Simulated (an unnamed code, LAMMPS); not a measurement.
**What do other settings change for amorphous polyisobutylene (as short chains C10H22) at 250 K (128 atoms)?**

Density of this cell: 0.886 g/cm³. The cell holds 128 atoms: 40 C and 88 H. Its edges and angles: a = 10.218 Å, b = 10.218 Å, c = 10.218 Å, α = 90.0°, β = 90.0°, γ = 90.0°. 4 polyisobutylene chains of 2 units with methyl end groups placed at random, at 0.886 g/cm³; overlaps pushed apart, then 20 ps at 800 K with MMFF94 bonds, angles, torsions, charges and radii (Halgren, J. Comput. Chem. 17, 490 (1996)) in harmonic and 12-6 forms. Snapshot after 30 ps at 250 K and fixed volume.

Geometry: as in the input.

Reference run: Kohn-Sham DFT, PBE+D4, PAW (set soft_2), plane waves (unnamed code), cutoff 420 eV, Γ point, fermi-dirac smearing of 0.05 eV.

* r.m.s. force component: 0.7408 eV/Å
* pressure: 3.397 GPa
* gap (highest filled to lowest empty level): 5.688 eV
* SCF cycles: 8
* time: 12 s on 4 threads of Arm Neoverse V2, shared host

Q: Estimate how much each variant changes the results, and its time and memory.
- k-mesh 2×2×2
- functional BLYP+D4
- dispersion D3(BJ)
- cutoff 200 eV
- basis.ecutrho_ratio = 9, scf.convergence.dr2_threshold = 1e-08, scf.mixing.algorithm = "anderson", scf.mixing.beta = 0.9 and scf.mixing.ndim = 16

Differences are against the plane-wave reference (Kohn-Sham DFT, PBE+D4, PAW (set soft_2), plane waves), whose r.m.s. force component is 0.741 eV/Å. Energies are set beside the reference only for runs with its functional, potentials and electron count. The program adds a Pulay correction for the finite basis to its stress, so pressure follows the cutoff otherwise than in a code without one. Times are for 4 threads of Arm Neoverse V2, shared host. The reference's time includes grids, which some other runs skip.

```csv
run,"Δ force, r.m.s. (meV/Å)",share of r.m.s. force (%),Δ energy (meV/atom),Δ pressure (GPa),Δ gap (eV),cycles,time,host memory (GiB)
reference,-,-,-,-,-,8,12 s,1.1
k-mesh 2×2×2,5.40,0.729,-0.364,-0.0072,-0.0611,8,67 s,5.4
functional BLYP+D4,118,15.9,-,-0.102,0.0724,8,11 s,1.1
dispersion D3(BJ),3.97,0.536,-,-0.153,0,8,8 s,1.1
cutoff 200 eV,406,54.8,627,3.83,-0.210,8,6.8 s,0.54
"basis.ecutrho_ratio = 9, scf.convergence.dr2_threshold = 1e-08, scf.mixing.algorithm = "anderson", scf.mixing.beta = 0.9 and scf.mixing.ndim = 16",0.018,0.0024,-0.0013,0,0,9,13 s,1.7
```

Among the changes of functional, dispersion, potentials or spin set against this reference, functional BLYP+D4 moves the forces most, by 118 meV/Å r.m.s. (16 %). Among numerical settings the force difference runs from 0.018 meV/Å (basis.ecutrho_ratio = 9, scf.convergence.dr2_threshold = 1e-08, scf.mixing.algorithm = "anderson", scf.mixing.beta = 0.9 and scf.mixing.ndim = 16) to 406 meV/Å (cutoff 200 eV). 

[Logs are printed without paths, hosts, clocks, repeated set-up lines and the standing remarks that a program may print on its own settings, such as how far it seeks lower states.]

[Hosts, paths, dates, database ids (printed as entryN), source tags and the programs' standing remarks are cut or masked in the printed files.]

[The MMFF94 radii named for the starting cell were scaled by 0.96; in molecules described by MMFF94, hydrogen bound to N, O or S took a small fixed 12-6 site in their place.]
